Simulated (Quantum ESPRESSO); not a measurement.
# CaSe (Fm-3m): a volume series of phonon spectra

Wanted: mode Grüneisen parameters of CaSe and a free-energy fit over volumes.

Measurements to reproduce:
- heat capacity C_P per formula unit 48.1 J/mol/K near room temperature (given in “High-Throughput Prediction of Finite-Temperature Properties using the Quasi-Harmonic Approximation”, 2016, arXiv:1603.06924)

Calculated with Quantum ESPRESSO 7.5; DFT LDA, scalar-relativistic, plane waves, PseudoDojo norm-conserving pseudopotentials.

The database entry behind the starting cell differs from later determinations by our own check (0.1 to 0.3 % short, probably kX units), so it need not match the best structure at ambient conditions.

## Step 1: Starting point

Symmetry: Fm-3m, No. 225, cubic system. Conventional cell: a = 5.912 Å, b = 5.912 Å, c = 5.912 Å, α = 90.00°, β = 90.00°, γ = 90.00°. Ca has 6 Se at 2.96 Å nearest. Nearest to Se lie 6 Ca at 2.96 Å. Farther neighbours and most contacts between anions are not listed.

Coordinates:

```cif
data_structure
_symmetry_space_group_name_H-M 'P 1'
_symmetry_Int_Tables_number 1
_cell_length_a 4.1804
_cell_length_b 4.1804
_cell_length_c 4.1804
_cell_angle_alpha 60.000
_cell_angle_beta 60.000
_cell_angle_gamma 60.000
_cell_volume 51.66
loop_
_atom_site_label
_atom_site_type_symbol
_atom_site_fract_x
_atom_site_fract_y
_atom_site_fract_z
_atom_site_occupancy
Ca1 Ca 0.00000 0.00000 0.00000 1
Se2 Se 0.50000 0.50000 0.50000 1
```

## Step 2: Probe on a coarse mesh

Before spending time, one coarse run tells the gap and the pressure of the starting cell.

probe.in reads:

```
 &control
    calculation='scf',
    prefix='x',
    outdir='./tmp',
    pseudo_dir='./pseudo',
    tprnfor=.true.,
    tstress=.true.,
    verbosity='high',
 /
 &system
    ibrav=0,
    nat=2,
    ntyp=2,
    ecutwfc=86.0,
    occupations='smearing',
    smearing='gaussian',
    degauss=0.01,
 /
 &electrons
    conv_thr=1.0d-07,
    mixing_beta=0.7,
    electron_maxstep=100,
 /
ATOMIC_SPECIES
 Ca     40.0780  Ca.upf
 Se     78.9710  Se.upf
CELL_PARAMETERS angstrom
     0.000000000    2.956000000    2.956000000
     2.956000000    0.000000000    2.956000000
     2.956000000    2.956000000    0.000000000
ATOMIC_POSITIONS crystal
 Ca     0.000000000   0.000000000   0.000000000
 Se     0.500000000   0.500000000   0.500000000
K_POINTS automatic
 6 6 6 0 0 0
```

Started as:

```
OMP_NUM_THREADS=1 mpirun -n 4 pw.x -nk 4 -in probe.in > probe.out
```

What it wrote:

```text
Program PWSCF v.7.5

     This program is part of the open-source Quantum ESPRESSO suite
     for quantum simulation of materials; please cite
         "P. Giannozzi et al., J. Phys.:Condens. Matter 21 395502 (2009);
         "P. Giannozzi et al., J. Phys.:Condens. Matter 29 465901 (2017);
         "P. Giannozzi et al., J. Chem. Phys. 152 154105 (2020);
     in publications or presentations arising from this work. More details at

     Message from routine setup:
     using ibrav=0 with symmetry is DISCOURAGED, use correct ibrav instead

     G-vector sticks info
     --------------------
     sticks:   dense  smooth     PW     G-vecs:    dense   smooth      PW
     Sum        1483    1483    433                37461    37461    5817

     Using Slab Decomposition

     bravais-lattice index     =            0
     lattice parameter (alat)  =       7.8998  a.u.
     unit-cell volume          =     348.6100 (a.u.)^3
     number of atoms/cell      =            2
     number of atomic types    =            2
     number of electrons       =        26.00
     number of Kohn-Sham states=           17
     kinetic-energy cutoff     =      86.0000  Ry
     charge density cutoff     =     344.0000  Ry
     scf convergence threshold =      1.0E-07
     mixing beta               =       0.7000
     number of iterations used =            8  plain     mixing
     Exchange-correlation= SLA  PW   NOGX NOGC
                           (   1   4   0   0   0   0   0)

     celldm(1)=   7.899840  celldm(2)=   0.000000  celldm(3)=   0.000000
     celldm(4)=   0.000000  celldm(5)=   0.000000  celldm(6)=   0.000000

     crystal axes: (cart. coord. in units of alat)
               a(1) = (   0.000000   0.707107   0.707107 )
               a(2) = (   0.707107   0.000000   0.707107 )
               a(3) = (   0.707107   0.707107   0.000000 )

     reciprocal axes: (cart. coord. in units 2 pi/alat)
               b(1) = ( -0.707107  0.707107  0.707107 )
               b(2) = (  0.707107 -0.707107  0.707107 )
               b(3) = (  0.707107  0.707107 -0.707107 )

     PseudoPot. # 1 for Ca read from file:
     ./pseudo/Ca.upf
     Pseudo is Norm-conserving + core correction, Zval = 10.0
     Using radial grid of 1724 points,  6 beta functions with:
                l(1) =   0
                l(2) =   0
                l(3) =   1
                l(4) =   1
                l(5) =   2
                l(6) =   2

     PseudoPot. # 2 for Se read from file:
     ./pseudo/Se.upf
     Pseudo is Norm-conserving + core correction, Zval = 16.0
     Using radial grid of 1198 points,  6 beta functions with:
                l(1) =   0
                l(2) =   0
                l(3) =   1
                l(4) =   1
                l(5) =   2
                l(6) =   2

     atomic species   valence    mass     pseudopotential
     Ca               10.00    40.07800     Ca( 1.00)
     Se               16.00    78.97100     Se( 1.00)

     48 Sym. Ops., with inversion, found

                                    s                        frac. trans.

      isym =  1     identity

 cryst.   s( 1) = (     1          0          0      )
                  (     0          1          0      )
                  (     0          0          1      )

 cart.    s( 1) = (  1.0000000 -0.0000000  0.0000000 )
                  ( -0.0000000  1.0000000  0.0000000 )
                  ( -0.0000000  0.0000000  1.0000000 )

      isym =  2     180 deg rotation - cart. axis [0,0,1]

 cryst.   s( 2) = (     0          1         -1      )
                  (     1          0         -1      )
                  (     0          0         -1      )

 cart.    s( 2) = ( -1.0000000  0.0000000  0.0000000 )
                  (  0.0000000 -1.0000000  0.0000000 )
                  (  0.0000000 -0.0000000  1.0000000 )

      isym =  3     180 deg rotation - cart. axis [0,1,0]

 cryst.   s( 3) = (     0         -1          1      )
                  (     0         -1          0      )
                  (     1         -1          0      )

 cart.    s( 3) = ( -1.0000000 -0.0000000 -0.0000000 )
                  (  0.0000000  1.0000000 -0.0000000 )
                  (  0.0000000  0.0000000 -1.0000000 )

      isym =  4     180 deg rotation - cart. axis [1,0,0]

 cryst.   s( 4) = (    -1          0          0      )
                  (    -1          0          1      )
                  (    -1          1          0      )

 cart.    s( 4) = (  1.0000000  0.0000000 -0.0000000 )
                  ( -0.0000000 -1.0000000 -0.0000000 )
                  ( -0.0000000 -0.0000000 -1.0000000 )

      isym =  5     180 deg rotation - cart. axis [1,1,0]

 cryst.   s( 5) = (    -1          0          1      )
[...]
cart.    s( 5) = ( -0.0000000  1.0000000 -0.0000000 )
[...]
isym =  6     180 deg rotation - cart. axis [1,-1,0]

 cryst.   s( 6) = (     0         -1          0      )
[...]
cart.    s( 6) = (  0.0000000 -1.0000000 -0.0000000 )
[...]
isym =  7      90 deg rotation - cart. axis [0,0,-1]

 cryst.   s( 7) = (     0          1          0      )
[...]
cart.    s( 7) = (  0.0000000  1.0000000  0.0000000 )
[...]
isym =  8      90 deg rotation - cart. axis [0,0,1]

 cryst.   s( 8) = (     1          0         -1      )
[...]
cart.    s( 8) = ( -0.0000000 -1.0000000  0.0000000 )
[...]
isym =  9     180 deg rotation - cart. axis [1,0,1]

 cryst.   s( 9) = (    -1          1          0      )
[...]
cart.    s( 9) = (  0.0000000  0.0000000  1.0000000 )
[...]
isym = 10     180 deg rotation - cart. axis [-1,0,1]

 cryst.   s(10) = (     0          0         -1      )
[...]
cart.    s(10) = ( -0.0000000  0.0000000 -1.0000000 )
[...]
isym = 11      90 deg rotation - cart. axis [0,1,0]

 cryst.   s(11) = (     0          0          1      )
[...]
cart.    s(11) = ( -0.0000000 -0.0000000  1.0000000 )
[...]
isym = 12      90 deg rotation - cart. axis [0,-1,0]

 cryst.   s(12) = (     1         -1          0      )
[...]
cart.    s(12) = (  0.0000000 -0.0000000 -1.0000000 )
[...]
isym = 13     180 deg rotation - cart. axis [0,1,1]

 cryst.   s(13) = (     1          0          0      )
[...]
cart.    s(13) = ( -1.0000000  0.0000000 -0.0000000 )
[...]
1.0000   1.0000   1.0000   1.0000   1.0000   0.0000   0.0000   0.0000
     0.0000

          k = 0.2357 0.2357-0.2357 (  4693 PWs)   bands (ev):

   -38.9610 -38.9610 -38.9530 -38.9529 -38.9529 -32.2243 -13.5500 -13.4641
   -13.4641  -4.2183   4.4104   6.1593   6.1593  10.9332  11.8823  11.8823
    13.0885

     occupation numbers
     1.0000   1.0000   1.0000   1.0000   1.0000   1.0000   1.0000   1.0000
     1.0000   1.0000   1.0000   1.0000   1.0000   0.0000   0.0000   0.0000
     0.0000

          k =-0.3536-0.3536 0.3536 (  4664 PWs)   bands (ev):

   -38.9610 -38.9610 -38.9529 -38.9529 -38.9529 -32.2225 -13.5798 -13.4661
   -13.4661  -4.0274   3.8058   5.9238   5.9238  11.5227  12.4721  12.4994
    12.4994

     occupation numbers
     1.0000   1.0000   1.0000   1.0000   1.0000   1.0000   1.0000   1.0000
     1.0000   1.0000   1.0000   1.0000   1.0000   0.0000   0.0000   0.0000
     0.0000

          k = 0.2357 0.0000-0.0000 (  4705 PWs)   bands (ev):

[...]
11.6060

     occupation numbers
[...]
0.0000

          k = 0.3536 0.1179-0.1179 (  4690 PWs)   bands (ev):

[...]
12.5458

     occupation numbers
[...]
0.0000

          k =-0.2357-0.4714 0.4714 (  4694 PWs)   bands (ev):

[...]
12.8197

     occupation numbers
[...]
0.0000

          k =-0.1179-0.3536 0.3536 (  4693 PWs)   bands (ev):

[...]
12.6972

     occupation numbers
[...]
0.0000

          k = 0.0000-0.2357 0.2357 (  4711 PWs)   bands (ev):

[...]
occupation numbers
[...]
k = 0.4714 0.0000-0.0000 (  4696 PWs)   bands (ev):

[...]
occupation numbers
[...]
k =-0.1179-0.5893 0.5893 (  4696 PWs)   bands (ev):

[...]
occupation numbers
[...]
k =-0.0000-0.4714 0.4714 (  4694 PWs)   bands (ev):

[...]
occupation numbers
[...]
k =-0.7071 0.0000 0.0000 (  4720 PWs)   bands (ev):

[...]
13.0448

     occupation numbers
[...]
0.0000

          k =-0.2357-0.4714 0.7071 (  4687 PWs)   bands (ev):

[...]
12.7080

     occupation numbers
[...]
0.0000

          k =-0.1179-0.3536 0.5893 (  4694 PWs)   bands (ev):

   -38.9611 -38.9610 -38.9529 -38.9529 -38.9528 -32.2205 -13.5424 -13.5061
   -13.4837  -4.0528   4.5805   5.3082   5.7882  11.4435  11.5171  12.7445
    12.9180

     occupation numbers
     1.0000   1.0000   1.0000   1.0000   1.0000   1.0000   1.0000   1.0000
     1.0000   1.0000   1.0000   1.0000   1.0000   0.0000   0.0000   0.0000
     0.0000

          k =-0.7071 0.2357 0.0000 (  4686 PWs)   bands (ev):

   -38.9612 -38.9609 -38.9530 -38.9529 -38.9528 -32.2199 -13.5325 -13.5062
   -13.4984  -4.0848   4.8395   5.5458   5.6074  10.3279  12.1864  12.3506
    12.8275

     occupation numbers
     1.0000   1.0000   1.0000   1.0000   1.0000   1.0000   1.0000   1.0000
     1.0000   1.0000   1.0000   1.0000   1.0000   0.0000   0.0000   0.0000
     0.0000

     the Fermi energy is     8.4585 ev

!    total energy              =    -320.01915073 Ry
     estimated scf accuracy    <       0.00000006 Ry
     smearing contrib. (-TS)   =      -0.00000000 Ry
     internal energy E=F+TS    =    -320.01915073 Ry

     The total energy is F=E-TS. E is the sum of the following terms:
     one-electron contribution =    -171.06048938 Ry
     hartree contribution      =      90.70783226 Ry
     xc contribution           =     -62.35583909 Ry
     ewald contribution        =    -177.31065453 Ry

     convergence has been achieved in   6 iterations

     Forces acting on atoms (cartesian axes, Ry/au):

     atom    1 type  1   force =     0.00000000    0.00000000    0.00000000
     atom    2 type  2   force =     0.00000000    0.00000000   -0.00000000
     The non-local contrib.  to forces
     atom    1 type  1   force =     0.00000000    0.00000000   -0.00000000
     atom    2 type  2   force =     0.00000000   -0.00000000   -0.00000000
     The ionic contribution  to forces
     atom    1 type  1   force =    -0.00000000   -0.00000000   -0.00000000
     atom    2 type  2   force =    -0.00000000    0.00000000   -0.00000000
     The local contribution  to forces
     atom    1 type  1   force =     0.00000000   -0.00000000   -0.00000000
     atom    2 type  2   force =     0.00000000    0.00000000    0.00000000
     The core correction contribution to forces
     atom    1 type  1   force =     0.00000000    0.00000000   -0.00000000
     atom    2 type  2   force =    -0.00000000    0.00000000    0.00000000
     The Hubbard contrib.    to forces
     atom    1 type  1   force =     0.00000000    0.00000000    0.00000000
     atom    2 type  2   force =     0.00000000    0.00000000    0.00000000
     The SCF correction term to forces
     atom    1 type  1   force =     0.00000000    0.00000000   -0.00000000
     atom    2 type  2   force =     0.00000000   -0.00000000    0.00000000

     Total force =     0.000000     Total SCF correction =     0.000000

     Computing stress (Cartesian axis) and pressure

          total   stress  (Ry/bohr**3)                   (kbar)     P=      -31.91
  -0.00021689  -0.00000000  -0.00000000          -31.91       -0.00       -0.00
  -0.00000000  -0.00021689  -0.00000000           -0.00      -31.91       -0.00
  -0.00000000  -0.00000000  -0.00021689           -0.00       -0.00      -31.91

     kinetic stress (kbar)  51507.54     -0.00      0.00
                               -0.00  51507.54      0.00
                                0.00      0.00  51507.54

     local   stress (kbar)  -7661.37     -0.00     -0.00
                               -0.00  -7661.37     -0.00
                               -0.00     -0.00  -7661.37

     nonloc. stress (kbar) -25233.69     -0.00      0.00
                               -0.00 -25233.69     -0.00
                                0.00     -0.00 -25233.69

     hartree stress (kbar)  12758.84      0.00      0.00
                                0.00  12758.84      0.00
                                0.00      0.00  12758.84

     exc-cor stress (kbar)   6116.32      0.00      0.00
                                0.00   6116.32      0.00
                                0.00      0.00   6116.32

     corecor stress (kbar) -12579.27     -0.00     -0.00
                               -0.00 -12579.27      0.00
                               -0.00      0.00 -12579.27

     ewald   stress (kbar) -24940.28     -0.00      0.00
                               -0.00 -24940.28      0.00
                                0.00      0.00 -24940.28

     hubbard stress (kbar)      0.00      0.00      0.00
                                0.00      0.00      0.00
                                0.00      0.00      0.00

     DFT-D   stress (kbar)      0.00      0.00      0.00
[...]
XDM     stress (kbar)      0.00      0.00      0.00
[...]
dft-nl  stress (kbar)      0.00      0.00      0.00
                                0.00      0.00      0.00
                                0.00      0.00      0.00

     TS-vdW  stress (kbar)      0.00      0.00      0.00
                                0.00      0.00      0.00
                                0.00      0.00      0.00

     MDB     stress (kbar)      0.00      0.00      0.00
                                0.00      0.00      0.00
                                0.00      0.00      0.00

     3D-RISM stress (kbar)      0.00      0.00      0.00
                                0.00      0.00      0.00
                                0.00      0.00      0.00

     Writing all to output data dir ./tmp/x.save/ :
     XML data file, charge density, pseudopotentials, collected wavefunctions

   JOB DONE.
```

Elapsed: 4 s, on 4 MPI ranks of Intel Xeon 6975P-C (Granite Rapids), shared host; 15 s of CPU time.

This step gave:

```
volume per atom   : 25.83 Å³
pressure          : -3.191 GPa
gap on the k-mesh : 1.875 eV
```

The start is under -3.2 GPa at this level and looks like an insulator or semiconductor on this mesh.

(Part 1 of 8 ends here.)

[Logs are printed without paths, hosts, clocks, repeated set-up lines and the standing remarks that a program may print on its own settings, such as how far it seeks lower states.]

[Hosts, paths, dates, database ids (printed as entryN), source tags and the programs' standing remarks are cut or masked in the printed files.]

[A step with changed settings may run another functional than the one named; its input shows which.]

[Of the runs on displaced cells, only some may be shown.]
